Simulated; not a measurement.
# Ti (P6_3/mmc, 2 atoms in the cell): modes against biaxial strain in the (0001) plane, that of a and b

Aim: how do the optical modes of Ti (P6_3/mmc, 2 atoms in the cell) shift and split under this strain?

Main program and level: unnamed code; DFT PBEsol, scalar-relativistic, plane waves, PAW; PAW set soft_1.

Most raw output is cut from this account.

## Step 1: The starting structure

Symmetry: P6_3/mmc, No. 194, hexagonal system. The conventional cell has a = 2.950 Å, b = 2.950 Å, c = 4.680 Å, α = 90.00°, β = 90.00°, γ = 120.00°. Nearest to Ti lie 12 Ti at 2.89 to 2.95 Å.

Structure file:

```cif
data_structure
_symmetry_space_group_name_H-M 'P 1'
_symmetry_Int_Tables_number 1
_cell_length_a 2.9500
_cell_length_b 2.9500
_cell_length_c 4.6800
_cell_angle_alpha 90.000
_cell_angle_beta 90.000
_cell_angle_gamma 120.000
_cell_volume 35.27
loop_
_atom_site_label
_atom_site_type_symbol
_atom_site_fract_x
_atom_site_fract_y
_atom_site_fract_z
_atom_site_occupancy
Ti1 Ti 0.33333 0.66667 0.25000 1
Ti2 Ti 0.66667 0.33333 0.75000 1
```

## Step 2: Relaxation

The cell and atoms are relaxed, since residual forces and stress would shift the frequencies.

input.yaml reads:

```yaml
crystal:
  lattice:
    - [2.95, 0.0, 0.0]
    - [-1.475, 2.5547749412, 0.0]
    - [0.0, 0.0, 4.68]
  atoms:
    - { symbol: Ti, position: [0.33333333, 0.66666667, 0.25] }
    - { symbol: Ti, position: [0.66666667, 0.33333333, 0.75] }
kpoints:
  mp_grid: { grid: [18, 18, 10] }
hamiltonian:
  xc: pbesol
  pseudopotentials: { kind: paw, paw: { folder: soft_1 }, xc_functional: pbe }
scf:
  occupations: { method: gaussian, width: 0.1 }
output:
  forces: true
  stress: true
  eigenvalues: true
relax:
  adjacent_minimum: "off"
  f_tol: 0.005
  max_steps: 80
  cell: { stress_tol: 0.05 }
```

Started as:

```
$ dft run input.yaml --threads 4 --pin off --max-ram 10240MiB --backend cpu --events-out ev --progress --plain --runs-dir out
```

It took 8.6 s on 4 threads of Arm Neoverse V2, shared host; peak memory 0.43 GiB; 33 s of CPU time.

Step by step:

```csv
step,energy less that of the first step (eV),largest force component (eV/Å),pressure (GPa),volume (Å³)
1,0.0000,0.0000,-5.82,35.27
2,0.0253,0.0000,9.23,31.22
3,-0.0348,0.0000,-0.55,33.59
4,-0.0351,0.0000,0.04,33.42
5,-0.0351,0.0000,0.00,33.43
6*,-0.0348,0.0000,0.02,33.43
```

Relaxation steps marked * repeat the geometry before them on a plane-wave basis chosen anew for their cell, so energy and pressure can jump there. Relaxation step 2 was tried and not accepted.

Forces are held to the 24 operations that the run works with; a distortion that breaks them can't arise in this run.

```csv
"conventional cell, symmetrised",before,after,change
a (Å),2.950,2.900,-1.7 %
b (Å),2.950,2.900,-1.7 %
c (Å),4.680,4.591,-1.9 %
volume (Å³/atom),17.64,16.72,-5.2 %
```

Final coordinates:

```xyz
2
Lattice="2.9000 0.0000 0.0000 -1.4500 2.5115 0.0000 0.0000 0.0000 4.5905" Properties=species:S:1:pos:R:3 pbc="T T T"
Ti    0.0000    1.6743    1.1476
Ti    1.4500    0.8372    3.4429
```

Numbers from this step:

- pressure: 0.01716 GPa
- volume per atom: 16.72 Å³
- gap on the k-mesh: 0 eV

In this step the volume went from 17.64 to 16.72 Å³/atom.

## Step 3: Tight relaxation

Phonons need small forces and stress, so the relaxation is finished with tight tolerances on 18×18×12 k points.

input.yaml, the sections that differ from step 2:

```yaml
crystal:
  lattice:
    - [2.9000080466, 0.0, 0.0]
    - [-1.4500040233, 2.5114806395, 0.0]
    - [0.0, 0.0, 4.5905126127]
  atoms:
    - { symbol: Ti, position: [0.3333333333, 0.6666666667, 0.25] }
    - { symbol: Ti, position: [0.6666666667, 0.3333333333, 0.75] }
kpoints:
  mp_grid: { grid: [18, 18, 12] }
scf:
  occupations: { method: methfessel_paxton, width: 0.2 }
relax:
  adjacent_minimum: "off"
  f_tol: 0.001
  max_steps: 60
  cell: { stress_tol: 0.01 }
# hamiltonian, output: as in step 2
```

The job ended after 5.4 s (4 threads; peak memory 0.44 GiB).

Little changed from the start: no atom moved by 0.005 Å and no cell edge by 0.1 %.

Numbers from this step:

* pressure: -0.004889 GPa

The forces vanish by symmetry and the pressure is -0.005 GPa, within the tolerances set. The cell now holds 16.72 Å³/atom.

## Step 4: Modes at rest

The force constants come from the linear response of the density to a displacement.

The modes at rest are the reference of the series.

input.yaml, the sections that differ from step 3:

```yaml
crystal:
  lattice:
    - [2.9004419643, 0.0, 0.0]
    - [-1.4502209821, 2.5118564233, 0.0]
    - [0.0, 0.0, 4.5887404065]
  atoms:
    - { symbol: Ti, position: [0.3333333333, 0.6666666667, 0.25] }
    - { symbol: Ti, position: [0.6666666667, 0.3333333333, 0.75] }
output:
  eigenvalues: true
phonons:
  method: dfpt
# kpoints, hamiltonian, scf: as in step 3
# relax: removed
```

It took 22 s on 4 threads; peak memory 1.4 GiB.

This step gave:

| Item | Value |
| --- | --- |
| sum-rule residual before enforcement | 1.07e-5 eV/Å² |
| point group | 6/mmm |
| highest optical mode at the zone centre (no LO-TO term) | 192.1 cm⁻¹ |
| lowest optical zone-centre mode | 127.8 cm⁻¹ |

Patterns of degenerate modes are one choice out of their space. Modes at Γ:

```csv
mode,frequency (cm⁻¹),symmetry
1,0.0,acoustic
2,0.0,acoustic
3,0.0,acoustic
4,127.8,E2g
5,127.8,E2g
6,192.1,B1g
```

Displacements in mode 5 (127.8 cm⁻¹), the largest set to 1:
```
Ti1  1.00  0.00  0.00
Ti2 -1.00  0.00  0.00
```

Displacements in mode 6 (192.1 cm⁻¹), the largest set to 1:
```
Ti1  0.00  0.00  1.00
Ti2  0.00  0.00 -1.00
```

Before it was imposed, the acoustic sum rule was missed by 1.1e-5 eV/Å². Small misses are needed for a sound result but don't prove that mesh and cutoff are converged. The lowest optical mode is real, 128 cm⁻¹.

## Step 5: A member of the series: biaxial strain of +4 % in the (0001) plane, that of a and b

The cell takes a biaxial strain of +4 % in the (0001) plane, that of a and b. The strained lengths are held, while the rest of the cell and the atoms relax.

input.yaml, the sections that differ from step 4:

```yaml
crystal:
  lattice:
    - [3.0164596429, 0.0, 0.0]
    - [-1.5082298214, 2.6123306802, 0.0]
    - [0.0, 0.0, 4.4803472641]
  atoms:
    - { symbol: Ti, position: [0.3333333333, 0.6666666667, 0.25] }
    - { symbol: Ti, position: [0.6666666667, 0.3333333333, 0.75] }
output:
  forces: true
  stress: true
  eigenvalues: true
relax:
  adjacent_minimum: "off"
  f_tol: 0.001
  max_steps: 60
  cell: { stress_tol: 0.01, fix: [a, b, gamma] }
# kpoints, hamiltonian, scf: as in step 4
# phonons: removed
```

Wall time 7.3 s (4 threads); peak memory 0.47 GiB; 28 s of CPU time.

The steps of the relaxation:

```csv
step,energy less that of the first step (eV),largest force component (eV/Å),pressure (GPa),volume (Å³)
1,0.0000,0.0000,-5.71,35.31
2,-0.0013,0.0000,-4.61,34.94
3,-0.0014,0.0000,-4.84,35.01
4*,-0.0013,0.0000,-4.83,35.01
```

Relaxation steps marked * repeat the geometry before them on a plane-wave basis chosen anew for their cell, so energy and pressure can jump there.

Forces are held to the 24 operations that the run works with; a distortion that breaks them can't arise in this run.

```csv
"conventional cell, symmetrised",before,after,change
a (Å),3.016,3.016,+0.0 %
b (Å),3.016,3.016,+0.0 %
c (Å),4.480,4.443,-0.8 %
volume (Å³/atom),17.65,17.51,-0.8 %
```

Final coordinates:

```xyz
2
Lattice="3.0165 0.0000 0.0000 -1.5082 2.6123 0.0000 0.0000 0.0000 4.4431" Properties=species:S:1:pos:R:3 pbc="T T T"
Ti    0.0000    1.7416    1.1108
Ti    1.5082    0.8708    3.3323
```

Numbers from this step:

```yaml
pressure: -4.833 GPa
volume_per_atom: 17.51 Å³
```

The forces vanish by symmetry.

## Step 6: Modes of this member: biaxial strain of +4 % in the (0001) plane, that of a and b

The zone-centre modes follow for biaxial strain of +4 % in the (0001) plane, that of a and b.

input.yaml, the sections that differ from step 5:

```yaml
crystal:
  lattice:
    - [3.0164596429, 0.0, 0.0]
    - [-1.5082298214, 2.6123306802, 0.0]
    - [0.0, 0.0, 4.4431079347]
  atoms:
    - { symbol: Ti, position: [0.3333333333, 0.6666666667, 0.25] }
    - { symbol: Ti, position: [0.6666666667, 0.3333333333, 0.75] }
output:
  eigenvalues: true
phonons:
  method: dfpt
# kpoints, hamiltonian, scf: as in step 5
# relax: removed
```

It took 23 s on 4 threads; peak memory 1.4 GiB.

This step gave:

```
sum-rule residual before enforcement                    : 5.13e-5 eV/Å²
highest optical mode at the zone centre (no LO-TO term) : 228.5 cm⁻¹
lowest optical zone-centre mode                         : 138.1 cm⁻¹
```

Patterns of degenerate modes are one choice out of their space. Modes at Γ:

```csv
mode,frequency (cm⁻¹),symmetry
1,0.0,acoustic
2,0.0,acoustic
3,0.0,acoustic
4,138.1,E2g
5,138.1,E2g
6,228.5,B1g
```

Displacements in mode 4 (138.1 cm⁻¹), the largest set to 1:
```
Ti1  1.00  0.00  0.00
Ti2 -1.00  0.00  0.00
```

Displacements in mode 6 (228.5 cm⁻¹), the largest set to 1:
```
Ti1  0.00  0.00  1.00
Ti2  0.00  0.00 -1.00
```

The lowest optical mode is real, 138 cm⁻¹, and the highest lies at 228.5 cm⁻¹.

Between step 4 and this run (strain 4 %) the value for the highest optical mode at the zone centre (no LO-TO term) moves from 192 cm⁻¹ to 228 cm⁻¹ (+19 %).

## Step 7: Relaxation of a member: biaxial strain of -4 % in the (0001) plane, that of a and b

The cell takes a biaxial strain of -4 % in the (0001) plane, that of a and b. The strained lengths are held, while the rest of the cell and the atoms relax.

input.yaml, the sections that differ from step 6:

```yaml
crystal:
  lattice:
    - [2.7844242857, 0.0, 0.0]
    - [-1.3922121429, 2.4113821664, 0.0]
    - [0.0, 0.0, 4.7114319307]
  atoms:
    - { symbol: Ti, position: [0.3333333333, 0.6666666667, 0.25] }
    - { symbol: Ti, position: [0.6666666667, 0.3333333333, 0.75] }
output:
  forces: true
  stress: true
  eigenvalues: true
relax:
  adjacent_minimum: "off"
  f_tol: 0.001
  max_steps: 60
  cell: { stress_tol: 0.01, fix: [a, b, gamma] }
# kpoints, hamiltonian, scf: as in step 6
# phonons: removed
```

The job ended after 7 s (4 threads; peak memory 0.43 GiB; 26 s of CPU time).

Step by step:

```csv
step,energy less that of the first step (eV),largest force component (eV/Å),pressure (GPa),volume (Å³)
1,0.0000,0.0000,7.14,31.63
2,-0.0018,0.0000,5.37,32.03
3,-0.0020,0.0000,5.70,31.96
4,-0.0020,0.0000,5.71,31.95
5*,-0.0020,0.0000,5.70,31.95
```

Relaxation steps marked * repeat the geometry before them on a plane-wave basis chosen anew for their cell, so energy and pressure can jump there.

The run keeps the 24 symmetry operations that it works with, so distortions that break them were not tested.

```csv
"conventional cell, symmetrised",before,after,change
a (Å),2.784,2.784,-0.0 %
b (Å),2.784,2.784,-0.0 %
c (Å),4.711,4.759,+1.0 %
volume (Å³/atom),15.82,15.98,+1.0 %
```

Final coordinates:

```
Ti
1.0
     2.78442    0.00000    0.00000
    -1.39221    2.41138    0.00000
     0.00000    0.00000    4.75920
Ti
2
Direct
  0.33333 0.66667 0.25000
  0.66667 0.33333 0.75000
```

Numbers from this step:

| Item | Value |
| --- | --- |
| pressure | 5.702 GPa |
| volume per atom | 15.98 Å³ |

The forces vanish by symmetry.

The cell grew by 1.0 % in volume.

## Step 8: Modes of this member: biaxial strain of -4 % in the (0001) plane, that of a and b

The zone-centre modes follow for biaxial strain of -4 % in the (0001) plane, that of a and b.

input.yaml, the sections that differ from step 7:

```yaml
crystal:
  lattice:
    - [2.7844242857, 0.0, 0.0]
    - [-1.3922121429, 2.4113821664, 0.0]
    - [0.0, 0.0, 4.7592033066]
  atoms:
    - { symbol: Ti, position: [0.3333333333, 0.6666666667, 0.25] }
    - { symbol: Ti, position: [0.6666666667, 0.3333333333, 0.75] }
output:
  eigenvalues: true
phonons:
  method: dfpt
# kpoints, hamiltonian, scf: as in step 7
# relax: removed
```

The job ended after 20 s (4 threads; peak memory 1.4 GiB).

This step gave:

```
sum-rule residual before enforcement                    : 3.73e-5 eV/Å²
highest optical mode at the zone centre (no LO-TO term) : 226.9 cm⁻¹
lowest optical zone-centre mode                         : 109.5 cm⁻¹
```

Patterns of degenerate modes are one choice out of their space. Modes at Γ:

```csv
mode,frequency (cm⁻¹),symmetry
1,0.0,acoustic
2,0.0,acoustic
3,0.0,acoustic
4,109.5,E2g
5,109.5,E2g
6,226.9,B1g
```

Displacements in mode 4 (109.5 cm⁻¹), the largest set to 1:
```
Ti1  1.00  0.00  0.00
Ti2 -1.00  0.00  0.00
```

Displacements in mode 6 (226.9 cm⁻¹), the largest set to 1:
```
Ti1  0.00  0.00  1.00
Ti2  0.00  0.00 -1.00
```

The lowest optical mode is real, 110 cm⁻¹, and the highest lies at 226.9 cm⁻¹.

For the highest optical mode at the zone centre (no LO-TO term), step 4 gave 192 cm⁻¹; this run, with strain -4 %, gives 227 cm⁻¹ (+18 %).

## Step 9: All members side by side

The members are set side by side, also those not shown above.

Stress is positive in compression; energies are extrapolated to zero smearing, and E0 is that at rest; the edges not held and the atoms are relaxed in each cell; all runs use 18×18×12 k points and Methfessel-Paxton smearing of 0.2 eV. State of the crystal along the series:

```csv
strain (%),in-plane stress (GPa),free strain along c (%),E - E0 (meV/atom)
-4,8.556,3.715,35.67
-3,6.441,2.674,20.09
-2,4.285,1.71,8.912
-1,2.12,0.8229,2.204
0,-0.006118,0,0
1,-2.028,-0.8019,2.142
2,-3.934,-1.58,8.385
3,-5.688,-2.362,18.5
4,-7.25,-3.174,32.18
```

Optical modes are counted from below at rest and tracked from member to member by their patterns, and modes that stay within 0.3 cm⁻¹ of each other stand once; labels, where given, are those at rest; the edges not held and the atoms are relaxed in each cell; all runs use 18×18×12 k points and Methfessel-Paxton smearing of 0.2 eV. Optical modes along the series:

```csv
strain (%),optical mode 1 E2g (cm⁻¹),optical mode 2 B1g (cm⁻¹)
-4,109.5,226.9
-3,114.8,214.5
-2,119.6,201.6
-1,124,193.1
0,127.8,192.1
1,130.8,198.5
2,133.5,208.3
3,135.8,218.8
4,138.1,228.5
```

Value and slope at zero strain of a cubic (a lower polynomial where under five rows exist) through the rows within 2 % of rest. Slopes at rest:

```csv
mode,frequency (cm⁻¹),shift per percent of strain (cm⁻¹),shift per GPa of compressive stress (cm⁻¹)
optical mode 1 E2g,127.7,3.41,-1.64
optical mode 2 B1g,192.4,3.07,-1.48
```

## Step 10: Outcome

- members: 9
- highest optical mode at the zone centre (no LO-TO term), at rest: 192.1 cm⁻¹
- biaxial modulus in the (0001) plane, that of a and b: 208 GPa
- optical mode 1 E2g, shift per percent: 3.41 cm⁻¹
- optical mode 2 B1g, shift per percent: 3.07 cm⁻¹

The stress changes by 2.08 GPa for each percent, a biaxial modulus of 208 GPa in the (0001) plane, that of a and b. For each percent the free edge responds with -0.81 %. Within 2 % of rest optical mode 2 B1g bends away from a straight line, so a single slope holds only near rest. The fastest shift in the table of slopes is 3.4 cm⁻¹ for each percent (optical mode 1 E2g), or -1.6 cm⁻¹ for each GPa of compressive stress. For small strain, the measured shift of a line that Raman or infrared light can see, divided by its slope, estimates the stress, if the state of stress is of this kind. These are harmonic frequencies at zero temperature: anharmonic shifts, linewidths and thermal expansion are left out. With no gap, or one that is small against the smearing, the frequencies hang on the k mesh and the smearing, most of all near Kohn anomalies. The PAW files were made for PBE; the program adapts parts of them to the functional of the run, but their partial waves stay those of PBE, an approximation that was not tested in this session. Only the zone centre was solved, so an instability at another wavevector cannot show here.

[Logs are printed without paths, hosts, clocks, repeated set-up lines and the standing remarks that a program may print on its own settings, such as how far it seeks lower states.]

[Hosts, paths, dates, database ids (printed as entryN), source tags and the programs' standing remarks are cut or masked in the printed files.]
